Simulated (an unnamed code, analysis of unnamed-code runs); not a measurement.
# Spin states of V_Na in NaF (Fm-3m)

Aim: which arrangement of moments on the neighbours of V_Na in NaF (Fm-3m) lies lowest at charge 0? Model: a cell of 54 host atoms with 1 Na taken out, one relaxed structure.

Method: plane-wave PAW DFT, PBEsol; single point of a defect supercell from a chosen pattern of moments, total moment held; PAW set soft_1, in the unnamed code.

### 1. Starting point

The cell holds 53 atoms: 26 Na and 27 F. Its edges and angles: a = 9.817 Å, b = 9.817 Å, c = 9.817 Å, α = 60.0°, β = 60.0°, γ = 60.0°. It derives from NaF (space group Fm-3m). Nearest the centre at fractional (0.667, 0.667, 0.333): F28 at 2.46 Å, F34 at 2.46 Å, F46 at 2.46 Å, F32 at 2.46 Å, F44 at 2.46 Å, F50 at 2.47 Å, Na35 at 3.22 Å, Na47 at 3.22 Å.

The cell's shortest repeat is 9.8 Å.

### 2. The first start

Dangling bonds can carry their moments parallel or opposed, and an SCF tends to stay where it starts, so several patterns are tried without symmetry.

Starting moments of +1, −1 or 0 μB sit on F28, F34, F46 and F32; their sum is held.

Input file signs.q0_M1.pbesol.0/input.yaml:

```yaml
crystal:
  lattice:
    - [0.0, 6.94172331, 6.94172331]
    - [6.94172331, 0.0, 6.94172331]
    - [6.94172331, 6.94172331, 0.0]
  atoms:
    - { symbol: Na, position: [0.00286238224, 0.00279139522, -0.00296011152] }
    - { symbol: F, position: [0.16707702091, 0.16693119391, 0.16621553194] }
    - { symbol: Na, position: [0.00035571547, 0.00026294635, 0.33295176229] }
    - { symbol: F, position: [0.16705804653, 0.16696131466, 0.49954257082] }
    - { symbol: Na, position: [0.00040354779, 0.00023575626, 0.66619607712] }
    - { symbol: F, position: [0.16708210448, 0.16696487376, 0.83287454914] }
    - { symbol: Na, position: [0.00288633073, 0.33115071613, -0.00296710068] }
    - { symbol: F, position: [0.16736363236, 0.50020509219, 0.16611668834] }
    - { symbol: Na, position: [-0.00494654397, 0.33896140423, 0.33283942077] }
    - { symbol: F, position: [0.16705776878, 0.50026984889, 0.4995506862] }
    - { symbol: Na, position: [0.00286141672, 0.33110844042, 0.66873703918] }
    - { symbol: F, position: [0.16711737119, 0.50031974127, 0.83282489859] }
    - { symbol: Na, position: [-0.00497721827, 0.66697010023, 0.00492161768] }
    - { symbol: F, position: [0.16705339639, 0.83360498793, 0.16621695991] }
    - { symbol: Na, position: [-0.00500929964, 0.66696246993, 0.3328581964] }
    - { symbol: F, position: [0.16676015006, 0.83372112469, 0.49963857532] }
    - { symbol: Na, position: [0.00039984234, 0.66700110434, 0.66618238259] }
    - { symbol: F, position: [0.16705958972, 0.83362518586, 0.83289577192] }
    - { symbol: Na, position: [0.3312886924, 0.00277245301, -0.00295598037] }
    - { symbol: F, position: [0.50027691561, 0.16726197017, 0.16611093733] }
    - { symbol: Na, position: [0.33918057423, -0.00516439812, 0.33289449682] }
    - { symbol: F, position: [0.50043466332, 0.16696544868, 0.49950167414] }
    - { symbol: Na, position: [0.33131177956, 0.0027429697, 0.66868181265] }
    - { symbol: F, position: [0.50041888998, 0.16695426105, 0.83286231137] }
    - { symbol: Na, position: [0.33373487184, 0.33365410047, -0.00042968365] }
    - { symbol: F, position: [0.50031403164, 0.50015599018, 0.16610614472] }
    - { symbol: Na, position: [0.33376974191, 0.33362751949, 0.33281587304] }
    - { symbol: F, position: [0.4897751851, 0.4896987245, 0.51013487329], spin: 1.0 }
    - { symbol: Na, position: [0.33133986954, 0.33109405264, 0.66866115408] }
    - { symbol: F, position: [0.50029709672, 0.50016734356, 0.83318780114] }
    - { symbol: Na, position: [0.33378187649, 0.66686654666, -0.00044907569] }
    - { symbol: F, position: [0.4897990938, 0.84421778315, 0.15558999546], spin: 0.0 }
    - { symbol: Na, position: [0.33911259537, 0.66693126364, 0.33287411783] }
    - { symbol: F, position: [0.48976986948, 0.84424091874, 0.51019757271], spin: 0.0 }
    - { symbol: Na, position: [0.33914517392, 0.66697940287, 0.6608037046] }
    - { symbol: F, position: [0.50043260457, 0.83358882395, 0.83292132146] }
    - { symbol: Na, position: [0.66707052676, -0.00503411758, 0.00485527078] }
    - { symbol: F, position: [0.83373404214, 0.16694171461, 0.16621572344] }
    - { symbol: Na, position: [0.66701788903, -0.00508296235, 0.33291890736] }
    - { symbol: F, position: [0.83384114373, 0.16664381942, 0.4996494063] }
    - { symbol: Na, position: [0.66715439243, 0.00024811583, 0.66616763759] }
    - { symbol: F, position: [0.83372647831, 0.16695809069, 0.83286436913] }
    - { symbol: Na, position: [0.66699735502, 0.33361363915, -0.00042105312] }
    - { symbol: F, position: [0.84440669573, 0.48966092906, 0.15557420604] }
    - { symbol: Na, position: [0.66708707569, 0.3390145147, 0.33284390028] }
    - { symbol: F, position: [0.84438214243, 0.48964320951, 0.51015110682], spin: 0.0 }
    - { symbol: Na, position: [0.66704991626, 0.33898012369, 0.66083184655] }
    - { symbol: F, position: [0.83373329165, 0.50028602001, 0.83286841521] }
    - { symbol: Na, position: [0.66709980251, 0.66694061712, 0.00494028642] }
    - { symbol: F, position: [0.84432654179, 0.84426562029, 0.15559794697] }
    - { symbol: F, position: [0.83385581649, 0.83368612543, 0.4996423868] }
    - { symbol: Na, position: [0.6670350387, 0.66698105595, 0.66086684906] }
    - { symbol: F, position: [0.83387069742, 0.83369469498, 0.83255839838] }
  host:
    repeats: [3, 3, 3]
    atoms:
      - { symbol: Na, position: [0.0, 0.0, 0.0] }
      - { symbol: F, position: [0.5, 0.5, 0.5] }
  symmetry: { detect: false }
basis:
  ecutwfc: 420
  xc_grid: 2
hamiltonian:
  xc: pbesol
  pseudopotentials: { kind: paw, paw: { folder: soft_1 }, xc_functional: pbe }
kpoints:
  mp_grid: { grid: [1, 1, 1] }
magnetization:
  spin_polarized: true
  initial_magnetization: 1
  spin_locking: { lock_magnetization: hard }
scf:
  occupations: { method: fermi_dirac, width: 0.01 }
  max_iter: 60
  lower_state_search: "off"
output:
  forces: true
```

Command:

```sh
$ dft run input.yaml --threads 4 --pin off --max-ram 7536MiB --backend cpu --events-out ev --progress --plain --runs-dir out
```

Numbers of over 12 decimals in the logs are rounded to 6 here.

What it wrote:

```text
[... repeated set-up lines and file paths are left out, and long positions are rounded to six places ...]
Engine: dft, aarch64-unknown-linux-gnu
Pseudopotentials: kind: paw
Pseudopotential: Na, paw, valence charge 9, recommended cutoff 420 eV (normal), soft_1/Na.paw
Pseudopotential: F, paw, valence charge 7, recommended cutoff 420 eV (normal), soft_1/F.paw
Functional definition: PBEsol
  exchange = pbesol_x
  correlation = pbesol_c
Crystal: 53 atoms, lattice volume = 669.009 Å³
Basis set: ecut = 420 eV, 13107 PW (Γ), exchange–correlation on 144×144×144 points (8 copies of the dense FFT grid, shifted against one another)
Bands: 265, of which v1, the nominal top of the filled ones, is band 212 counted from 1 (211 counted from 0)
Symmetry: 1 space group operations
k-points: 1
Non-local potential: Na, projectors of the file, l = 0: 3, l = 1: 2, l = 2: 1
Non-local potential: F, projectors of the file, l = 0: 2, l = 1: 2, l = 2: 1
PAW form: soft (Blöchl's): semilocal exchange-correlation on the pseudo side does not see the compensation charge
PAW frozen core: Na, regenerated for the run's functional, and the local potential with it (the file was generated under x = pbe(κ = 0.804, μ = 0.219515), c = pbe(β = 0.066725))
PAW frozen core: F, regenerated for the run's functional, and the local potential with it (the file was generated under x = pbe(κ = 0.804, μ = 0.219515), c = pbe(β = 0.066725))
PAW one-centre angular grid: Na, 110 points (default); XC on 64 Gauss nodes
PAW one-centre angular grid: F, 110 points (default); XC on 64 Gauss nodes
Initial density: superposition of atomic densities (chi_scale 0.1, normalization cell, long waves kept (reshape's long-wave potential 0.20 eV rms))
Starting moments: Σ|m| = 1 μB on 1 of 53 sites
Initial wavefunctions: pseudopotential atomic-orbital guess
Functional: x = pbesol(κ = 0.804, μ = 0.123457), c = pbesol(β = 0.046)
SCF iter   1: F=—  HF=-60121.176313 eV  |F-HF|=—  |Δ(HF+E_count)|=         —  Δρ=1.05e-1 (↑1.04e-1 ↓1.05e-1)  dr2=2.10e2  dr2_m=4.32e-1  M=1.000 μB ∫|m|=1.111 μB  β_m=0.30  ethr=3.10e-3  ⟨swp⟩=6.0  Hψ=1967  notcnv=0
preconditioner: auto → Resta (q_TF=auto, 2.528 Å⁻¹)  ε∞=3.1  [insulator: Δε(μ)=0.321 eV  Ē_g=14.652 eV  σ=0.010 eV  W_gap=1.00  n_scr=168 (ndim 8)  ℏωp=21.1 eV  f_vac=0.013  D(μ)=0.00/eV (n_scr^D=0)  ε∞_Penn≈3.1]
spin=Collinear: Resta preconditioning applied to the charge; magnetization (m = ρ↑ − ρ↓) channel mixes plain (no charge-response kernel on spin).
SCF iter   2: F=—  HF=-60064.881972 eV  |F-HF|=—  |Δ(HF+E_count)|=    5.63e1  Δρ=5.19e-2 (↑4.18e-2 ↓5.19e-2)  dr2=4.52e1  dr2_m=1.78e0  M=1.000 μB ∫|m|=1.188 μB  β_m=0.38  ethr=3.10e-3  ⟨swp⟩=3.0  Hψ=1066  notcnv=0  defer=88
SCF iter   3: F=—  HF=-60052.902109 eV  |F-HF|=—  |Δ(HF+E_count)|=    1.20e1  Δρ=3.65e-2 (↑2.15e-2 ↓3.65e-2)  dr2=1.92e1  dr2_m=8.35e-1  M=1.000 μB ∫|m|=1.132 μB  β_m=0.38  ethr=3.10e-3  ⟨swp⟩=3.5  Hψ=964  notcnv=0  defer=88
SCF iter   4: F=—  HF=-60050.330835 eV  |F-HF|=—  |Δ(HF+E_count)|=    2.57e0  Δρ=2.60e-2 (↑1.10e-2 ↓2.60e-2)  dr2=6.77e0  dr2_m=8.53e-1  M=1.000 μB ∫|m|=1.154 μB  β_m=0.47  ethr=3.10e-3  ⟨swp⟩=2.0  Hψ=1000  notcnv=0  defer=88
SCF iter   5: F=—  HF=-60049.663644 eV  |F-HF|=—  |Δ(HF+E_count)|=   6.67e-1  Δρ=3.30e-2 (↑9.49e-3 ↓3.30e-2)  dr2=9.76e0  dr2_m=1.26e0  M=1.000 μB ∫|m|=1.162 μB  β_m=0.39  ethr=1.60e-3  ⟨swp⟩=2.0  Hψ=896  notcnv=0  defer=88
SCF iter   6: F=—  HF=-60048.979659 eV  |F-HF|=—  |Δ(HF+E_count)|=   6.84e-1  Δρ=1.37e-2 (↑3.95e-3 ↓1.37e-2)  dr2=1.37e0  dr2_m=2.85e-1  M=1.000 μB ∫|m|=1.115 μB  β_m=0.50  ethr=1.60e-3  ⟨swp⟩=2.0  Hψ=1000  notcnv=0  defer=88
SCF iter   7: F=—  HF=-60048.991860 eV  |F-HF|=—  |Δ(HF+E_count)|=   1.22e-2  Δρ=1.43e-2 (↑3.72e-3 ↓1.43e-2)  dr2=1.64e0  dr2_m=2.76e-1  M=1.000 μB ∫|m|=1.122 μB  β_m=0.43  ethr=3.25e-4  ⟨swp⟩=3.0  Hψ=643  notcnv=0  defer=88
[...]
SCF iter  25: F=—  HF=-60048.839643 eV  |F-HF|=—  |Δ(HF+E_count)|=   4.46e-6  Δρ=3.48e-5 (↑1.06e-5 ↓3.48e-5)  dr2=9.42e-6  dr2_m=2.12e-6  M=1.000 μB ∫|m|=1.054 μB  β_m=0.22  ethr=7.78e-9  ⟨swp⟩=2.0  Hψ=444  notcnv=0  defer=88
SCF iter  26: F=—  HF=-60048.839645 eV  |F-HF|=—  |Δ(HF+E_count)|=   1.92e-6  Δρ=2.24e-5 (↑6.02e-6 ↓2.24e-5)  dr2=4.28e-6  dr2_m=8.60e-7  M=1.000 μB ∫|m|=1.054 μB  β_m=0.24  ethr=2.23e-9  ⟨swp⟩=2.0  Hψ=444  notcnv=0  defer=88
SCF iter  27: F=—  HF=-60048.839645 eV  |F-HF|=—  |Δ(HF+E_count)|=   6.53e-7  Δρ=3.75e-5 (↑3.62e-6 ↓3.75e-5)  dr2=1.07e-5  dr2_m=2.10e-6  M=1.000 μB ∫|m|=1.054 μB  β_m=0.16  ethr=1.01e-9  ⟨swp⟩=2.0  Hψ=483  notcnv=0  defer=88  recentre
SCF iter  28: F=—  HF=-60048.839645 eV  |F-HF|=—  |Δ(HF+E_count)|=   1.22e-7  Δρ=1.66e-5 (↑3.99e-6 ↓1.66e-5)  dr2=1.70e-6  dr2_m=4.55e-7  M=1.000 μB ∫|m|=1.054 μB  β_m=0.14  ethr=1.01e-9  ⟨swp⟩=1.0  Hψ=442  notcnv=0  defer=88
SCF iter  29: F=—  HF=-60048.839645 eV  |F-HF|=—  |Δ(HF+E_count)|=   6.57e-8  Δρ=5.17e-6 (↑3.25e-6 ↓5.17e-6)  dr2=2.44e-7  dr2_m=3.84e-8  M=1.000 μB ∫|m|=1.054 μB  β_m=0.20  ethr=4.02e-10  ⟨swp⟩=1.0  Hψ=442  notcnv=0  defer=88
SCF iter  30: F=—  HF=-60048.839645 eV  |F-HF|=—  |Δ(HF+E_count)|=   2.44e-8  Δρ=8.17e-6 (↑2.52e-6 ↓8.17e-6)  dr2=5.08e-7  dr2_m=1.08e-7  M=1.000 μB ∫|m|=1.054 μB  β_m=0.19  ethr=5.77e-11  ⟨swp⟩=2.0  Hψ=444  notcnv=0  defer=88
SCF iter  31: F=—  HF=-60048.839645 eV  |F-HF|=—  |Δ(HF+E_count)|=   1.08e-7  Δρ=1.05e-5 (↑1.72e-6 ↓1.05e-5)  dr2=7.50e-7  dr2_m=1.78e-7  M=1.000 μB ∫|m|=1.054 μB  β_m=0.15  ethr=5.77e-11  ⟨swp⟩=2.0  Hψ=583  notcnv=0  defer=88
SCF iter  32: F=—  HF=-60048.839645 eV  |F-HF|=—  |Δ(HF+E_count)|=   1.98e-9  Δρ=5.41e-6 (↑1.32e-6 ↓5.41e-6)  dr2=2.01e-7  dr2_m=5.10e-8  M=1.000 μB ∫|m|=1.054 μB  β_m=0.13  ethr=5.77e-11  ⟨swp⟩=2.0  Hψ=484  notcnv=0  defer=88
SCF iter  33: F=-60048.839645 eV  HF=-60048.839645 eV  |F-HF|=6.18e-9  |Δ(HF+E_count)|=   2.66e-9  Δρ=1.56e-6 (↑8.85e-7 ↓1.56e-6)  dr2=1.93e-8  dr2_m=3.77e-9  M=1.000 μB ∫|m|=1.054 μB  ethr=2.36e-11  ⟨swp⟩=1.0  Hψ=980  notcnv=0
SCF 1 converged in 33 iterations: F = -60048.839645 eV  dr2 = 1.93e-8
[...]
SCF converged after 33 iterations
Stability checked in part: among states of this total moment the steps that led to this state did not find it unstable. No probe was made; neither looks for a lower state of another moment (fixed_total_moment; see scf.lower_state_search)
Magnetization: 1.0000 μB (212.0000 up, 211.0000 down)
Absolute magnetization: 1.0538 μB (∫|ρ↑−ρ↓|, with the PAW one-centre terms)
Spin contamination: 0.0004 ħ² per cell (⟨S²⟩ above its minimum at these occupations)
Per-site moments (μB) at R_I (Å): [(7.589961727930483e-5, 0.907894), (0.027343, 0.954584), (-0.000117576, 0.953752), [... 50 left out ...]
Free energy (F): -60048.839645 eV
Harris-Foulkes:  -60048.839645 eV  (|F-HF|=6.18e-9)
Internal energy: -60048.816542 eV  (E = F + TS)
E sigma→0 (E₀):  -60048.828094 eV
Entropy (-TS):   -0.023103 eV (-0.436 meV/atom)
Fermi energy:    0.643597 (↑ 3.730853, ↓ 0.643597) eV
--- Per-component energies (eV) ---
  E_band       = -6231.996422
  E_kinetic    = 8306.839473
  E_local      = -49658.213432  (includes V_loc(G=0)·N_el)
  E_nonlocal   = 9614.806164
  E_hartree    = 16947.609516
  E_xc         = -3021.378737
  E_vxc        = -3902.033606  (∫ρ·V_xc dr)
  E_paw        = -12713.064639  (= ΣΔE_a)
  E_vpaw       = -4488.645342  (= ΣTr[D̂ρ^β])
  E_aug_tail   = 0.020123  (compensation charges beyond the density's cutoff)
  E_ewald      = -29528.003001
  E_core_change = 2.567991  (= ΣΔE_core)
  E_smearing   = -0.023103  (= −TS)
  E_closure    = 0.000000  (closes the sum)
  Σ components = -60048.839645   (vs F -60048.839645, Δ=0.00e0)
--- Forces (eV/Å), atoms counted from 1 ---
  atom   1  Na     0.00005173     0.00120410    -0.00103609
  atom   2  F     -0.00030473    -0.00038923     0.00031149
  [... 25 atoms left out ...]
  atom  28  F     -0.00051954     0.00052833     0.00048619
  [... 3 atoms left out ...]
  atom  32  F      0.00009414     0.00039424     0.00037796
  atom  33  Na     0.00032484     0.00001373     0.00063565
  atom  34  F     -0.00087876     0.00025498     0.00032871
  atom  35  Na    -0.00079724    -0.00013063    -0.00058192
  [... 8 atoms left out ...]
  atom  44  F      0.00008096    -0.00054323    -0.00055767
  atom  45  Na     0.00076818     0.00039112     0.00042778
  atom  46  F      0.00077787    -0.00086272    -0.00072350
  atom  47  Na     0.00022404    -0.00039145     0.00177446
  [... 2 atoms left out ...]
  atom  50  F     -0.00016506    -0.00072796    -0.00032515
  [... 3 atoms left out ...]
  max |Σ_I F_I| component: 3.39e-5 eV/Å
```

Elapsed: 25 s, on 4 threads of Arm Neoverse V1, shared host; peak memory 1.2 GiB; 94 s of CPU time.

### 3. All starts

The runs differ in the starting moments and the total held.

```csv
functional,start,total (μB),E = F + TS over the lowest (eV),F28,F34,F46,F32,∫|m| (μB)
PBEsol,1 0 0 0,1,0.000,0.09,0.09,0.09,0.09,1.05
PBEsol,-1 1 1 0,1,0.000,0.09,0.09,0.09,0.09,1.05
PBEsol,0 0 0 1,1,0.000,0.09,0.09,0.09,0.09,1.05
PBEsol,1 -1 0 1,1,0.000,0.09,0.09,0.09,0.09,1.05
PBEsol,0 1 1 1,3,6.266,0.13,0.13,0.13,0.13,3.00
PBEsol,1 1 1 0,3,6.266,0.13,0.13,0.13,0.13,3.00
```

### 4. Outcome

- lowest total moment (PBEsol): 1 μB
- next total moment (PBEsol): 3 μB, 6.266 eV higher

Under PBEsol the 6 starts end in 2 distinct energies; a total of 1 μB lies lowest, 6.266 eV under 3 μB. In the lowest state the spheres of these neighbours hold 0.36 of the 1 μB, so most of the spin lies outside them or farther off. All runs stand on the structure relaxed at a total moment of 1 μB, which favours that state; relaxing each could change the order of states within some tenths of an eV. The smearing term reaches 23 meV, since levels at the Fermi energy are partly filled, so differences of that size aren't settled. Limits: sampling at the zone centre alone can move energies of charged and open-shell states by tenths of an eV or more in cells of this size; PBEsol makes the gap too small and tends to spread out bound carriers.

[Logs are printed without paths, hosts, clocks, repeated set-up lines and the standing remarks that a program may print on its own settings, such as how far it seeks lower states.]

[Hosts, paths, dates, database ids (printed as entryN), source tags and the programs' standing remarks are cut or masked in the printed files.]

[For some hosts the program warned that the k-mesh of the response run may be too coarse for force constants and the static dielectric constant; such warnings are not shown here.]
